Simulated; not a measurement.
# V_F (−1) in a 64-atom cell of KAsF6 (R-3), part 2 of 2

How does the lattice of KAsF6 (R-3) respond to V_F at charge −1, and which states lie at the filling edge? The model is a cell of 64 host atoms with 1 F taken out.

Plane-wave PAW DFT, PBEsol; relaxation and single points of a defect supercell at fixed charge in a uniform background.

So far: The starting structure; Relaxing the atoms, PBEsol.

### 3. Single point

Level of this step: plane-wave PAW DFT, PBEsol; single point of a charged defect supercell on the structure relaxed with PBEsol.

The relaxed structure is kept and the sampling changed to a 2×2×2 shifted mesh. This run also reports how far each state near the gap is spread.

The sampling is now a 2×2×2 shifted mesh.

File qm1.point/input.yaml:

```yaml
crystal:
  checkpoint: "../qm1.relax.run"
  host: checkpoint
total_charge: -1
basis:
  ecutwfc: 420
  xc_grid: 2
hamiltonian:
  xc: pbesol
kpoints:
  mp_grid: { grid: [2, 2, 2], shift: [0.5, 0.5, 0.5] }
scf:
  occupations: { method: fermi_dirac, width: 0.01 }
  max_iter: 60
output:
  forces: true
  eigenvalues: true
  charged_corrections:
    epsilon: [1.98, 1.98, 2.03]
    static_epsilon: [8.0, 8.0, 5.61]
    defect_position: [0.388024, 0.361206, 0.537793]
  eigenstates: { localisation: true }
  populations: true
  band_densities: [{ bands: [v1, v1] }, { bands: [c1, c1] }]
  write_density: true
  write_potential: true
  volumetric_format: npy
  elf: true
checkpoint:
  read: "../qm1.relax.run"
  write: "../qm1.point.run"
  compress: false
  write_wavefunctions: false
  write_every: 100000
```

The run is started by

```console
$ dft run input.yaml --threads 4 --pin off --max-ram 7536MiB --backend cpu --events-out ev --progress --plain --runs-dir out
```

Numbers of over 12 decimals in the logs are rounded to 6 here.

Log:

```text
[...]
crystal.checkpoint: the structure is that of <dir>, a `relax` run, at its step 11: its result, under pbesol at a charge of -1 e; 63 atoms read, 0 with a starting moment; crystal.structure_sha256 for this input is
[...]
Crystal: 63 atoms, lattice volume = 929.417 Å³
Basis set: ecut = 420 eV, 18215 PW (Γ), exchange–correlation on 144×144×144 points (8 copies of the dense FFT grid, shifted against one another)
Bands: 324, of which v1, the nominal top of the filled ones, is band 261 counted from 1 (260 counted from 0)
Symmetry: 1 space group operations
[...]
k-points: 4 of 8 (time reversal used)
[...]
Stability of the state it starts from, as read at its close in the unpolarized treatment: not read negative (Ritz values of 1 − χ₀K, real part plus size of imaginary part, from 1.0 to 1.4, by its mixing steps under no symmetry)
[...]
iter 1 solved again at ethr=4.48e-8 eV; its pass at ethr=3.10e-3 eV (dr2=2.34e-4 eV) is discarded
[...]
SCF iter   5: F=-88271.511150 eV  HF=-88271.511150 eV  |F-HF|=1.53e-8  |Δ(HF+E_count)|=   2.70e-8  Δρ=1.94e-6  dr2=2.46e-8  ethr=1.92e-11  ⟨swp⟩=10.8  Hψ=8376  notcnv=0
SCF 1 converged in 5 iterations: F = -88271.511150 eV  dr2 = 2.46e-8
[...]
SCF converged after 5 iterations
Free energy (F): -88271.511150 eV
[...]
Internal energy: -88271.511150 eV  (E = F + TS)
E sigma→0 (E₀):  -88271.511150 eV
Fermi energy:    4.718836 eV
[...]
--- Forces (eV/Å), atoms counted from 1 ---
  atom   1  K     -0.00030162    -0.00036447    -0.00295943
  atom   2  As    -0.00538706    -0.00123854    -0.00428607
  [... 4 atoms left out ...]
  atom   7  F      0.00025323     0.00001119     0.00014358
  [... 1 atom left out ...]
  atom   9  K      0.00023469    -0.00096858    -0.00266310
  [... 1 atom left out ...]
  atom  11  F     -0.00118339     0.00291222    -0.00019556
  [... 3 atoms left out ...]
  atom  15  F      0.00036559     0.00150397    -0.00094168
  [... 6 atoms left out ...]
  atom  22  F      0.00303481     0.00044720    -0.00140561
  [... 8 atoms left out ...]
  atom  31  F     -0.00071993    -0.00117413    -0.00026393
  [... 4 atoms left out ...]
  atom  36  F     -0.00376283    -0.00219471    -0.00029617
  [... 5 atoms left out ...]
  atom  42  F      0.00027041    -0.00234483    -0.00132357
  [... 14 atoms left out ...]
  atom  57  As    -0.00073103     0.00849499     0.00780464
  [... 6 atoms left out ...]
  max |Σ_I F_I| component: 4.51e-5 eV/Å
[...]
F Makov-Payne    = n/a  (the rows are of the electrons' constant alone; dft place-levels tells what screens the charge)
[...]
--- Band table (eV) ---
[...]
[... further k-points left out ...]
--- Löwdin populations: 63 sites ---
  site symbol       q [e]
     0      K      8.1916
     1     As     12.7743
  [... 4 atoms left out ...]
     6      F      7.4516
  [... 1 atom left out ...]
     8      K      8.1769
  [... 1 atom left out ...]
    10      F      7.4624
  [... 3 atoms left out ...]
    14      F      7.4649
  [... 6 atoms left out ...]
    21      F      7.5793
  [... 8 atoms left out ...]
    30      F      7.5817
  [... 4 atoms left out ...]
    35      F      7.5808
  [... 5 atoms left out ...]
    41      F      7.5825
  [... 14 atoms left out ...]
    56     As     13.6003
  [... 6 atoms left out ...]
  spilling = 0.004936 (of n_electrons = 522.000000)
--- Band densities, each state counted as filled ---
  window                                       electrons  max residual (eV)  cut levels
  bands: [v1, v1]                               2.000000             2.5e-9           0
  bands: [c1, c1]                               2.000000             6.9e-5           0
```

Run time: 82 s. Hardware: 4 threads of Arm Neoverse V2, shared host; peak memory 5 GiB; 5.2 min of CPU time.

The column dr2 measures how far the density is from self-consistency, as an energy; F and HF (Harris–Foulkes) agree once it is small.

Under PBEsol at a 2×2×2 shifted mesh the largest force component on this structure is 0.01 eV/Å.

States next to the filling edge at the first k-point, on the run's own zero (eigenstates.tsv). The participation number counts the atoms that a state is spread over, of 63; bands count from 0.

```tsv
spin	band	energy (eV)	occupation	participation	largest share on	share
both	255	1.185	2.00	4.5	F42	0.29
both	256	1.392	2.00	4.5	F42	0.25
both	257	1.454	2.00	3.7	F42	0.38
both	258	1.485	2.00	3.8	F31	0.35
both	259	1.709	2.00	4.5	F22	0.27
both	260	3.499	2.00	4.9	As57	0.33
both	261	6.039	0.00	42.2	As10	0.06
both	262	6.235	0.00	21.9	As49	0.12
both	263	6.284	0.00	27.9	As41	0.08
both	264	6.397	0.00	25.0	As49	0.09
both	265	6.426	0.00	27.9	As2	0.10
```

Under PBEsol at the first k-point of a 2×2×2 shifted mesh, the highest filled state is spread over 5 of 63 atoms, and the lowest empty one, 2.54 eV above it, is spread over 42 of 63 atoms.

Valence electrons by atom (Löwdin), nearest atoms first, with the excess over far atoms of the same element, which can also hold differences between inequivalent host sites (the log counts sites from 0):

```tsv
atom	distance from the centre (Å)	electrons	excess
As57	1.63	13.600	0.825
F22	2.55	7.579	0.124
F36	2.56	7.581	0.125
F15	2.68	7.465	0.009
F11	2.70	7.462	0.007
F42	2.80	7.582	0.127
F31	2.81	7.582	0.126
K1	2.95	8.192	0.013
```

Smooth density of the highest filled band in the ab plane at fractional z = 0.538, through the centre, with atoms of As and F within 0.45 Å of it.

Ten even steps from '_' (0.00 Å⁻³) to '@' (0.35 Å⁻³), each cell a mean:
```
________________________________________________________
________________________________________________________
________________________________________________________
________________________________________________________
________________________________________________________
________________________________________________________
________________________________________________________
________________________________________________________
________________________________________________________
________________________________________________________
________________________......__________________________
______________________::==::__..________________________
____________________..++%%++::::________________________
____________________..++@@@@**::________________________
____________________..::==++--..________________________
______________________......____________________________
________________________________________________________
________________________________________________________
________________________________________________________
________________________________________________________
________________________________________________________
________________________________________________________
________________________________________________________
________________________________________________________
```
Columns run along a (9.9 Å), rows up along b (9.9 Å). Atoms in or near the plane, at fractional coordinates: As at (0.00, 0.99), As at (0.01, 0.49), F at (0.37, 0.88), As at (0.50, 0.01), F at (0.90, 0.35), As at (0.49, 0.49), F at (0.88, 0.85).

Smooth density of the lowest empty band in the ab plane at fractional z = 0.538, through the centre, with atoms of As and F within 0.45 Å of it.

Ten even steps from '0' (0.00 Å⁻³) to '9' (0.12 Å⁻³), each cell a mean:
```
2310000000001221000000000133
3100000000340010000000000002
0000000000461000000000004920
0000000001100000000000014510
0000000000000000000000012000
0000000000000000000000000000
0000000000000000000000000000
0000000000000000000000000000
0000000000000000000000000000
0000000000000000000000000000
2210000000000000000000000001
0120000000000000000000000012
1210000000000000000000000012
1100000000000000000000000000
0000000000000000000000000340
0000000000000000000000001320
0000000000000000000000001000
0000000000000000000000000000
0000000000000000000000000000
0000000000000000000000000000
0000000000000000000000000000
1100000000000111000000000000
3310000000001222100000000013
0320000000002212100000000132
```
Columns run along a (9.9 Å), rows up along b (9.9 Å). Atoms in or near the plane, at fractional coordinates: As at (0.00, 0.99), As at (0.01, 0.49), F at (0.37, 0.88), As at (0.50, 0.01), F at (0.90, 0.35), As at (0.49, 0.49), F at (0.88, 0.85).

ELF in the ab plane at fractional z = 0.538, through the centre, with atoms of As and F within 0.45 Å of it. It is the smooth field of the valence electrons, not physical close to the nuclei.

Ten even steps from '_' (0.00) to '@' (0.94), each cell a mean:
```
::--==++++--____..==++++==----==++****==..______..::--::
----==++++--__..++%%######==::--++****--____::++******==
....::----..__::##%%++**##--__..::----..__..**%%##**##==
______..______::**%%%%%%##::______________::##%%****%%++
________________--**##**==________________..++##%%%%##==
______....________..::..____________________::==**++--..
____--++**==..__________________..::::..________..______
__..++##%%**--________..::::____::++++--________________
__..++####**--________..--::....--++++--______________..
::::--====::__________..::::::::::--::______________..::
------::..____________..--====--::..________________::--
::::------==::______::++**==--==--::====--..______..::--
::--++**####++..__..++%%%%**++++--==**##++..______::----
----++##%%%%++..__::%%@@@@%%##++::==****==____::++****++
::..--**##**--____::%%@@@@@@##--..::==--..__::##%%######
::__..----::..____..**%%%%##--______________--%%%%**####
::__________________........________________--##%%%%%%##
______....________________________....________--++**++::
__..==****==..__________....____::++++==..______________
__--##%%%%**--________::--::____==####**--______________
__--##%%%%##--______..--====::..==**##**::________......
::--++**++--..______..::====----------::__________..::::
------::..____________..----::----..______________..----
..::--::....________..::--::..--====--::__________::--::
```
Columns run along a (9.9 Å), rows up along b (9.9 Å). Atoms in or near the plane, at fractional coordinates: As at (0.00, 0.99), As at (0.01, 0.49), F at (0.37, 0.88), As at (0.50, 0.01), F at (0.90, 0.35), As at (0.49, 0.49), F at (0.88, 0.85).

From the caveats of place-levels on the PBEsol run of this state at a 2×2×2 shifted mesh, each cut to its opening words:

- charge −1: its alignment with the host at atomic sites is doubtful: the mean over the far sites moves by -0.1766 eV from their farther parts to their nearer, more than [...]

### 4. Results

```yaml
charge: −1
total_moment: none, the run has no spin polarisation
energy_gained_in_the_first_finished_relaxation_of_this_state_as_set_up: 3.01 eV, from the randomly displaced start
largest_displacement_from_the_ideal_sites: 0.32 Å
atoms_nearest_to_the_centre: As 1.63, F 2.55, F 2.56, F 2.68, F 2.70, F 2.80, F 2.81 Å
correction_by_place_levels_image_charge_and_alignment_pbesol: 0.39 eV
highest_filled_state_at_the_first_k_point: spread over 5 of 63 atoms
lowest_empty_state_at_the_first_k_point: 2.54 eV above it, spread over 42 of 63 atoms
```

What this shows: At charge −1 the cell relaxes by 3.01 eV from its start (a figure that depends in part on that start) in its first finished relaxation; after the last one (PBEsol) atoms stand up to 0.32 Å from the ideal sites; at the first k-point the highest filled state is spread over 5 of 63 atoms and the lowest empty one lies 2.54 eV above it. place-levels (PBEsol) holds charge −1 at 0 μB, and puts (0/−1) at 3.60 eV above the valence top, with a gap of 5.31 eV. The energy fell by 3.015 eV from the randomly displaced start; against the sites as typed, F31 ends farthest off, by 0.32 Å, once the mean shift is taken out. Against a neutral run at the same places, place-levels reads the difference in charge as narrow (1.01 Å where it is widest against the cell, wide from 1.67 Å); the carrier so read can be that of either run. Keep in mind: PBEsol makes the gap too small and tends to spread out bound carriers.

[Logs are printed without paths, hosts, clocks, repeated set-up lines and the standing remarks that a program may print on its own settings, such as how far it seeks lower states.]

[Hosts, paths, dates, database ids (printed as entryN), source tags and the programs' standing remarks are cut or masked in the printed files.]

[A defect's name tells the site on which it was built; relaxed atoms can leave that site.]

[For some hosts the program warned that the k-mesh of the response run may be too coarse for force constants and the static dielectric constant; such warnings are not shown here.]
